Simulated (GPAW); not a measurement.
# Angle-resolved view of monolayer T-PbI2, strain +3 %, part 3 of 3

How far below the vacuum do the levels of monolayer T-PbI2, strain +3 % lie, and where along the normal do they sit? Spin–orbit coupling is left out of the bands unless a step names it.

GPAW 26.7.0; DFT, PBEsol, PAW datasets of GPAW, plane waves, scalar-relativistic.

So far, gap on the k-mesh (eV): step 2 (relaxing the atoms) 2.31.

## 3. Layer-resolved bands, DOS and potential (continued)

A(k,E), middle over k along the path and E. Zero: valence-band maximum.

Ten even steps from '_' (0.00 eV⁻¹) to '@' (1.03 eV⁻¹), each cell a mean:
```
________________________..____________....::::::::..________
__________________________________________............______
======--::::....__________________....--==++++++++==========
%%%%%%%%####**++==::..........::--**####**++++++++**##%%%%%%
......::--++****##@@@@@@@@@@@@@@##==--::::::::::::--::......
____________..::--------------------::::..........__________
__________________....::::::::..____________________________
____________________________________________________________
____________________________________________________________
____________________________________________________________
........................__..............____________........
......::::::::::::::--======--::::::::::----------::::::....
::..........::::::--============--::::::::::::::::........::
____........::::----::..__....::------------------::....____
--------======--..______________..::::::....::::::----------
==----::::..__________________________..::::::::::::::----==
____________________________________________________________
____________________________________________________________
____________________________________________________________
____________________________________________________________
____________________________________________________________
______________________........______________________________
```
Columns: k along the path (Å⁻¹) from 0 to 2.11; rows upwards: E (eV) from -6.14 to 5.91.

Peaks of A(k,E) at the labelled points: for each region the eleven nearest the zero at most, each over 6 % of that point's highest, and the highest may be left out; weight and spread sum the levels within three half widths or 0.3 eV, so near peaks share levels. Peaks of the spectral function, the first 40 of 46 rows:

```csv
point,weight on,E (eV),A (1/eV),weight near the peak,rms spread of levels (eV)
K,total,-2.38,3.675,3,0.158
K,total,-0.74,3.384,2,0
K,total,0,1.86,1,0
K,total,4.2,3.638,3,0.159
K,top,-2.36,1.041,0.898,0.163
K,top,-0.74,1.16,0.687,0
K,top,0,0.662,0.36,0
K,top,4.2,0.745,0.654,0.165
K,top,4.46,0.61,0.654,0.165
K,middle,-2.38,0.794,0.536,0.104
K,middle,-0.74,0.357,0.204,0
K,middle,0,0.282,0.157,0
K,middle,4.18,1.429,0.99,0.114
Γ,total,-0.76,6.565,6,0.162
Γ,total,2.32,1.757,1,0
Γ,total,3.38,3.285,2,0
Γ,total,5.82,2.09,2,0.188
Γ,top,-0.74,2.235,1.995,0.152
Γ,top,2.32,0.408,0.235,0
Γ,top,3.38,0.472,0.279,0
Γ,top,5.82,0.692,0.69,0.187
Γ,middle,-0.8,0.705,0.713,0.193
Γ,middle,2.32,0.313,0.159,0
Γ,middle,3.38,1.59,0.992,0
Γ,middle,5.8,0.151,0.111,0.175
M,total,-2.74,1.746,1,0
M,total,-1.66,2.748,2,0.102
M,total,-0.62,4.313,3,0.08
M,total,3.26,1.721,1,0
M,total,4.24,2.073,2,0.184
M,total,4.56,2.057,2,0.184
M,total,5.84,1.668,1,0
M,top,-2.74,0.51,0.29,0
M,top,-1.64,0.827,0.595,0.102
M,top,-0.62,1.515,1.05,0.078
M,top,3.26,0.398,0.232,0
M,top,4.26,0.415,0.43,0.182
M,top,4.58,0.483,0.43,0.182
M,top,5.84,0.492,0.298,0
M,middle,-2.74,0.335,0.194,0
```

From the valence-band maximum. Planar mean, electrostatic potential against z:

```csv
z (Å),"planar mean, electrostatic potential (eV)"
0,6.46
1,6.46
2,6.46
3,6.46
4,6.46
5,6.44
6,6.06
7,-0.379
8,-4.40
9,-5.73
10,-1.55
11,-8.71
12,3.38
13,6.30
14,6.45
15,6.46
16,6.46
17,6.46
18,6.46
```

The DOS has structure finer than the step of the table below, so its rows give means over 0.5 eV, whole bins alone (the curve runs from -17.1 to 7.36 eV). Peaks (eV: height): -15.74: 43.7, -11.04: 9.91, -1.64: 7.28, -0.64: 12.0, 4.16: 6.3, 6.26: 7.08.

Table of DOS by E, zero at the valence-band maximum; means over each step:

E (eV), DOS (states/eV/cell) and a bar:
```
    -16.5        0.0 
    -16.0       11.3 ##############################
    -15.5        8.7 #######################
    -15.0        0.0 
    -14.5        0.0 
    -14.0        0.0 
    -13.5        0.0 
    -13.0        0.0 
    -12.5        0.0 
    -12.0        0.1 
    -11.5        2.4 ######
    -11.0        5.5 ###############
    -10.5        0.0 
    -10.0        0.0 
     -9.5        0.0 
     -9.0        0.0 
     -8.5        0.0 
     -8.0        0.0 
     -7.5        0.1 
     -7.0        2.8 #######
     -6.5        1.1 ###
     -6.0        0.0 
     -5.5        0.0 
     -5.0        0.0 
     -4.5        0.0 
     -4.0        0.0 
     -3.5        0.0 
     -3.0        0.2 
     -2.5        2.7 #######
     -2.0        3.4 #########
     -1.5        3.9 ##########
     -1.0        4.5 ############
     -0.5        6.3 #################
      0.0        3.0 ########
      0.5        0.0 
      1.0        0.0 
      1.5        0.0 
      2.0        0.0 
      2.5        0.2 #
      3.0        1.3 ###
      3.5        3.4 #########
      4.0        4.2 ###########
      4.5        2.9 ########
      5.0        0.0 
      5.5        0.1 
      6.0        2.6 #######
      6.5        3.0 ########
      7.0        4.0 ###########
```

Electrostatic potential energy averaged over the atom's compensation charge by atom:

```csv
atom,electrostatic potential energy averaged over the atom's compensation charge (eV)
I1,-142
Pb2,-126
I3,-142
```

States with weight above 0.08 nearest the zero at K of the zone, within the window kept, -6.4 to 6.0 eV (levels that the program groups as degenerate share a row):

```csv
E (eV),"weight, total","weight, top","weight, middle"
-2.38,2.00,0.54,0.48
-2.05,1.00,0.35,0.06
-0.74,2.00,0.69,0.20
0.00,1.00,0.36,0.16
4.18,2.00,0.39,0.86
4.52,1.00,0.26,0.13
```

States with weight above 0.08 nearest the zero at Γ of the zone, within the window kept, -6.4 to 6.0 eV (levels that the program groups as degenerate share a row):

```csv
E (eV),"weight, total","weight, top","weight, middle"
-6.37,1.00,0.14,0.54
-0.88,2.00,0.69,0.22
-0.78,1.00,0.30,0.13
-0.63,2.00,0.76,0.11
-0.43,1.00,0.24,0.25
2.31,1.00,0.23,0.16
3.37,2.00,0.28,0.99
5.79,1.00,0.34,0.07
```

States with weight above 0.08 nearest the zero at M of the zone, within the window kept, -6.4 to 6.0 eV (levels that the program groups as degenerate share a row):

```csv
E (eV),"weight, total","weight, top","weight, middle"
-2.73,1.00,0.29,0.19
-1.77,1.00,0.29,0.18
-1.56,1.00,0.30,0.18
-0.67,1.00,0.32,0.13
-0.64,1.00,0.41,0.03
-0.49,1.00,0.33,0.18
3.27,1.00,0.23,0.21
4.22,1.00,0.18,0.50
4.59,1.00,0.24,0.29
5.85,1.00,0.30,0.21
```

The largest force component on a free atom is 0.005 eV/Å, so the atoms are at rest for these settings too.

## 4. Summary of results

| Property | Result |
| --- | --- |
| ionisation potential | 6.46 eV |
| electron affinity (Kohn–Sham) | 4.15 eV |

In words: The valence top of monolayer T-PbI2, strain +3 % lies 6.46 eV below the vacuum and the lowest empty level 4.15 eV. The gap on the path is indirect, from K to Γ. The strain counts from the parent's lattice, not from this functional's own. Spin–orbit coupling is left out, which matters for the heavy atoms here. The affinity uses the Kohn–Sham gap, which is too small, so the true affinity is lower and the true ionisation potential usually higher.

Wall times of the underlying runs (GPAW, PBEsol, PbI2, 3 atoms, k-mesh 6×6×1, cutoff 420 eV), all on 4 MPI ranks of Arm Neoverse V1, shared host:

| run | wall time |
| --- | --- |
| relaxation | 62 s |
| SCF and bands | 66 s |

[Logs are printed without paths, hosts, clocks, repeated set-up lines and the standing remarks that a program may print on its own settings, such as how far it seeks lower states.]

[Hosts, paths, dates, database ids (printed as entryN), source tags and the programs' standing remarks are cut or masked in the printed files.]

[Maps of the electrostatic potential energy from the unnamed code leave out the sawtooth potential of an applied field or a dipole correction, so their vacuum need not be flat; work functions include it.]
